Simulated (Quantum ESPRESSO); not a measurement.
**NaFeO2: which magnetic order is lowest**

A self-consistent run ends on one state, which hangs on the start. Several orders of NaFeO2 are started in Quantum ESPRESSO and their energies compared.

Calculated with Quantum ESPRESSO 7.5; LDA with U = 4.5 eV on Fe d (ortho-atomic projectors); plane waves with GBRV 1.5 LDA potentials, no spin-orbit coupling.

## 1. The structure

It takes space group R-3m (No. 166, trigonal). Conventional cell: a = 3.018 Å, b = 3.018 Å, c = 16.011 Å, α = 90.00°, β = 90.00°, γ = 120.00°. Nearest to Na lie 6 O at 2.35 Å. Nearest to Fe lie 6 O at 2.06 Å. O has 3 Fe at 2.06 Å and 3 Na at 2.35 Å nearest. Farther neighbours and most contacts between anions are not listed.

Coordinates:

```cif
data_structure
_symmetry_space_group_name_H-M 'P 1'
_symmetry_Int_Tables_number 1
_cell_length_a 5.6143
_cell_length_b 5.6143
_cell_length_c 5.6143
_cell_angle_alpha 31.183
_cell_angle_beta 31.183
_cell_angle_gamma 31.183
_cell_volume 42.10
loop_
_atom_site_label
_atom_site_type_symbol
_atom_site_fract_x
_atom_site_fract_y
_atom_site_fract_z
_atom_site_occupancy
Na1 Na 0.00000 0.00000 0.00000 1
Fe2 Fe 0.50000 0.50000 0.50000 1
O3 O 0.76514 0.76514 0.76514 1
O4 O 0.23486 0.23486 0.23486 1
```

The cell comes from Materials Project 2023-11-01, a database of computed structures, and need not be the stable phase.

## 2. Start 1: ferro +

The signs are those of the starting moments on the seeded atoms, the atoms that are given a moment.

Contents of pw.in:

```
&CONTROL
  calculation = 'scf'
  prefix = 'pwscf'
  outdir = './tmp'
  pseudo_dir = './pseudo'
  disk_io = 'nowf'
/
&SYSTEM
  ibrav = 0
  nat = 4
  ntyp = 3
  ecutwfc = 40
  ecutrho = 280
  nbnd = 29
  occupations = 'smearing'
  smearing = 'fd'
  degauss = 0.00367493
  nspin = 2
  starting_magnetization(1) = 0
  starting_magnetization(2) = 0.25
  starting_magnetization(3) = 0
/
&ELECTRONS
  conv_thr = 8d-09
  electron_maxstep = 150
  mixing_beta = 0.3
/
ATOMIC_SPECIES
Na     22.9898 na_lda_v1.5.uspp.F.UPF
Fe     55.8450 fe_lda_v1.5.uspp.F.UPF
O      15.9990 o_lda_v1.2.uspp.F.UPF
CELL_PARAMETERS angstrom
   1.5090029946    0.8712232851    5.3370547170
  -1.5090029946    0.8712232851    5.3370547170
   0.0000000000   -1.7424465702    5.3370547170
ATOMIC_POSITIONS crystal
Na      0.0000000000    0.0000000000    0.0000000000
Fe      0.5000000000    0.5000000000    0.5000000000
O       0.7651388400    0.7651388400    0.7651388400
O       0.2348611600    0.2348611600    0.2348611600
K_POINTS automatic
8 8 8 0 0 0
HUBBARD {ortho-atomic}
U Fe-3d 4.5000
```

The run is started by

```bash
OMP_NUM_THREADS=1 mpirun -n 4 pw.x -nk 4 -in pw.in > pw.out
```

The log of the run:

```text
Program PWSCF v.7.5 starts

     Message from routine setup:
     using ibrav=0 with symmetry is DISCOURAGED, use correct ibrav instead

     K-points division:     npool     =       4
     Subspace diagonalization in iterative solution of the eigenvalue problem:

     G-vector sticks info
     --------------------
     sticks:   dense  smooth     PW     G-vecs:    dense   smooth      PW
     Sum        1305     747    255                22505     9743    1991

     Using Slab Decomposition

     bravais-lattice index     =            0
     lattice parameter (alat)  =      10.6095  a.u.
     unit-cell volume          =     284.0986 (a.u.)^3
     number of atoms/cell      =            4
     number of atomic types    =            3
     number of electrons       =        37.00
     number of Kohn-Sham states=           29
     kinetic-energy cutoff     =      40.0000  Ry
     charge density cutoff     =     280.0000  Ry
     scf convergence threshold =      8.0E-09
     mixing beta               =       0.3000
     number of iterations used =            8  plain     mixing
     Exchange-correlation= SLA  PZ   NOGX NOGC
                           (   1   1   0   0   0   0   0)
     Hubbard projectors: ortho-atomic
     Hubbard parameters of DFT+U (Dudarev formulation) in eV:
     U(Fe-3d) =  4.5000

     Internal variables: lda_plus_u =T, lda_plus_u_kind = 0

     Internal variables: orbital_resolved =F, hub_pot_fix =F, apply_U = F

     celldm(1)=  10.609474  celldm(2)=   0.000000  celldm(3)=   0.000000
     celldm(4)=   0.000000  celldm(5)=   0.000000  celldm(6)=   0.000000

     crystal axes: (cart. coord. in units of alat)
               a(1) = (   0.268779   0.155180   0.950619 )
               a(2) = (  -0.268779   0.155180   0.950619 )
               a(3) = (   0.000000  -0.310359   0.950619 )

     reciprocal axes: (cart. coord. in units 2 pi/alat)
               b(1) = (  1.860265  1.074025  0.350649 )
               b(2) = ( -1.860265  1.074025  0.350649 )
               b(3) = (  0.000000 -2.148049  0.350649 )

     PseudoPot. # 1 for Na read from file:
     na_lda_v1.5.uspp.F.UPF
     Pseudo is Ultrasoft, Zval =  9.0
     Generated by new atomic code, or converted to UPF format
     Using radial grid of  819 points,  5 beta functions with:
                l(1) =   0
                l(2) =   0
                l(3) =   1
                l(4) =   1
                l(5) =   2
     Q(r) pseudized with  8 coefficients,  rinner =    1.250   1.250   1.250
                                                       1.250   1.250

     PseudoPot. # 2 for Fe read from file:
     fe_lda_v1.5.uspp.F.UPF
     Pseudo is Ultrasoft + core correction, Zval = 16.0
     Generated by new atomic code, or converted to UPF format
     Using radial grid of  861 points,  6 beta functions with:
                l(1) =   0
                l(2) =   0
                l(3) =   1
                l(4) =   1
                l(5) =   2
                l(6) =   2
     Q(r) pseudized with  8 coefficients,  rinner =    1.000   1.000   1.000
                                                       1.000   1.000

     PseudoPot. # 3 for O  read from file:
     o_lda_v1.2.uspp.F.UPF
     Pseudo is Ultrasoft + core correction, Zval =  6.0
     Generated by new atomic code, or converted to UPF format
     Using radial grid of  737 points,  5 beta functions with:
                l(1) =   0
                l(2) =   0
                l(3) =   1
                l(4) =   1
                l(5) =   2
     Q(r) pseudized with  8 coefficients,  rinner =    0.900   0.900   0.900
                                                       0.900   0.900

     atomic species   valence    mass     pseudopotential
     Na                9.00    22.98980     Na( 1.00)
     Fe               16.00    55.84500     Fe( 1.00)
     O                 6.00    15.99900     O ( 1.00)

     Starting magnetic structure
     atomic species   magnetization
     Na              0.000
     Fe              0.250
     O               0.000

     12 Sym. Ops., with inversion, found

   Cartesian axes

     site n.     atom                  positions (alat units)
         1        Na     tau(   1) = (   0.0000000   0.0000000   0.0000000  )
         2        Fe     tau(   2) = (   0.0000000   0.0000000   1.4259291  )
         3        O      tau(   3) = (   0.0000000   0.0000000   2.1820675  )
         4        O      tau(   4) = (   0.0000000   0.0000000   0.6697907  )

     number of k points=    65  Fermi-Dirac smearing, width (Ry)=  0.0037
                       cart. coord. in units 2pi/alat
        k(    1) = (   0.0000000   0.0000000   0.0000000), wk =   0.0019531
        k(    2) = (   0.0000000  -0.2685062   0.0438311), wk =   0.0117188
        k(    3) = (   0.0000000  -0.5370123   0.0876621), wk =   0.0117188
        k(    4) = (   0.0000000  -0.8055185   0.1314932), wk =   0.0117188
        k(    5) = (   0.0000000   1.0740247  -0.1753243), wk =   0.0058594
        [... 60 further k-points ...]

     Dense  grid:    22505 G-vectors     FFT dimensions: (  60,  60,  60)

     Smooth grid:     9743 G-vectors     FFT dimensions: (  45,  45,  45)

     Check: negative core charge=   -0.000029
     Generating pointlists ...
     new r_m :   0.1727 (alat units)  1.8318 (a.u.) for type    1
     new r_m :   0.1511 (alat units)  1.6029 (a.u.) for type    2
     new r_m :   0.1511 (alat units)  1.6029 (a.u.) for type    3

     Initial potential from superposition of free atoms

     starting charge      35.9945, renormalised to      37.0000

     STARTING HUBBARD OCCUPATIONS:

     =================== HUBBARD OCCUPATIONS ===================
     ------------------------ ATOM    2 ------------------------
     Tr[ns(  2)] (up, down, total) =   5.00000  0.00000  5.00000
     Atomic magnetic moment for atom   2 =   5.00000
     [... lines left out ...]
     Number of occupied Hubbard levels =    5.0000

     Atomic wfc used for Hubbard projectors are orthogonalized

     Starting wfcs are   26 randomized atomic wfcs +    3 random wfcs

     Self-consistent Calculation

     iteration #  1     ecut=    40.00 Ry     beta= 0.30
     Davidson diagonalization with overlap
     ethr =  1.00E-02,  avg # of iterations =  5.0

     =================== HUBBARD OCCUPATIONS ===================
     ------------------------ ATOM    2 ------------------------
     Tr[ns(  2)] (up, down, total) =   4.96407  0.35102  5.31509
     Atomic magnetic moment for atom   2 =   4.61305
     [... lines left out ...]
     Number of occupied Hubbard levels =    5.3151

     total energy              =    -409.85110009 Ry
     estimated scf accuracy    <       0.92039012 Ry

     total magnetization       =     5.00 Bohr mag/cell
     absolute magnetization    =     5.00 Bohr mag/cell

     iteration #  2     ecut=    40.00 Ry     beta= 0.30
     Davidson diagonalization with overlap
     ethr =  2.49E-03,  avg # of iterations =  1.6

     total energy              =    -409.98282144 Ry
     estimated scf accuracy    <       0.18654937 Ry

     total magnetization       =     5.00 Bohr mag/cell
     absolute magnetization    =     5.00 Bohr mag/cell

     iteration #  3     ecut=    40.00 Ry     beta= 0.30
     Davidson diagonalization with overlap
     ethr =  5.04E-04,  avg # of iterations =  1.8

     total energy              =    -409.99842487 Ry
     estimated scf accuracy    <       0.04228795 Ry

     total magnetization       =     5.00 Bohr mag/cell
     absolute magnetization    =     5.00 Bohr mag/cell

     [... further iterations left out ...]

     iteration #  9     ecut=    40.00 Ry     beta= 0.30
     Davidson diagonalization with overlap
     ethr =  2.37E-08,  avg # of iterations =  2.0

     total energy              =    -410.00533414 Ry
     estimated scf accuracy    <       0.00000087 Ry

     total magnetization       =     5.00 Bohr mag/cell
     absolute magnetization    =     5.00 Bohr mag/cell

     iteration # 10     ecut=    40.00 Ry     beta= 0.30
     Davidson diagonalization with overlap
     ethr =  2.34E-09,  avg # of iterations =  1.7

     total energy              =    -410.00533425 Ry
     estimated scf accuracy    <       0.00000032 Ry

     total magnetization       =     5.00 Bohr mag/cell
     absolute magnetization    =     5.00 Bohr mag/cell

     iteration # 11     ecut=    40.00 Ry     beta= 0.30
     Davidson diagonalization with overlap
     ethr =  8.70E-10,  avg # of iterations =  2.0

     total energy              =    -410.00533432 Ry
     estimated scf accuracy    <       0.00000005 Ry

     total magnetization       =     5.00 Bohr mag/cell
     absolute magnetization    =     5.00 Bohr mag/cell

     iteration # 12     ecut=    40.00 Ry     beta= 0.30
     Davidson diagonalization with overlap
     ethr =  1.24E-10,  avg # of iterations =  2.0

     Magnetic moment per site  (integrated on atomic sphere of radius R)
     atom   1 (R=0.173)  charge=  8.0048  magn=  0.0077
     atom   2 (R=0.151)  charge= 13.1258  magn=  3.9783
     atom   3 (R=0.151)  charge=  5.5986  magn=  0.3198
     atom   4 (R=0.151)  charge=  5.5986  magn=  0.3198

     End of self-consistent calculation

     =================== HUBBARD OCCUPATIONS ===================
     ------------------------ ATOM    2 ------------------------
     Tr[ns(  2)] (up, down, total) =   4.98392  0.74297  5.72689
     Atomic magnetic moment for atom   2 =   4.24095
     [... lines left out ...]
     Number of occupied Hubbard levels =    5.7269

     Number of k-points >= 100: set verbosity='high' to print the bands.

     the Fermi energy is     9.1297 ev

!    total energy              =    -410.00533433 Ry
     estimated scf accuracy    <          1.9E-09 Ry
     smearing contrib. (-TS)   =      -0.00000000 Ry
     internal energy E=F+TS    =    -410.00533433 Ry

     The total energy is F=E-TS. E is the sum of the following terms:
     one-electron contribution =    -242.44474317 Ry
     hartree contribution      =     137.20722706 Ry
     xc contribution           =     -57.28753957 Ry
     ewald contribution        =    -247.58007130 Ry
     Hubbard energy            =       0.09979265 Ry

     total magnetization       =     5.00 Bohr mag/cell
     absolute magnetization    =     5.00 Bohr mag/cell

     convergence has been achieved in  12 iterations

=------------------------------------------------------------------------------=
   JOB DONE.
=------------------------------------------------------------------------------=
```

Wall time 52 s (4 MPI ranks of Arm Neoverse V2, shared host); peak memory 0.45 GiB.

Spin moment in the atom's sphere by atom:

| atom | spin moment in the atom's sphere (μB) |
| --- | --- |
| Na1 | 0.01 |
| Fe2 | 3.98 |
| O3 | 0.32 |
| O4 | 0.32 |

Read from the output:

| Quantity | Value |
| --- | --- |
| smearing term TS | 3.25e-8 eV |
| magnetization | 5 μB |
| absolute magnetization | 5.001 μB |
| final state | ferromagnetic |

(Part 1 of 2 ends here.)

[Logs and program files are shortened in this print: banners, set-up blocks, solver, clock and traceback lines can be left out without a mark of their own.]

[Logs are printed without paths, hosts, clocks, repeated set-up lines and the standing remarks that a program may print on its own settings, such as how far it seeks lower states.]

[Hosts, paths, dates, database ids (printed as entryN), source tags and the programs' standing remarks are cut or masked in the printed files.]

[Where a cell is said to come from a database of computed structures, the database is the Materials Project.]
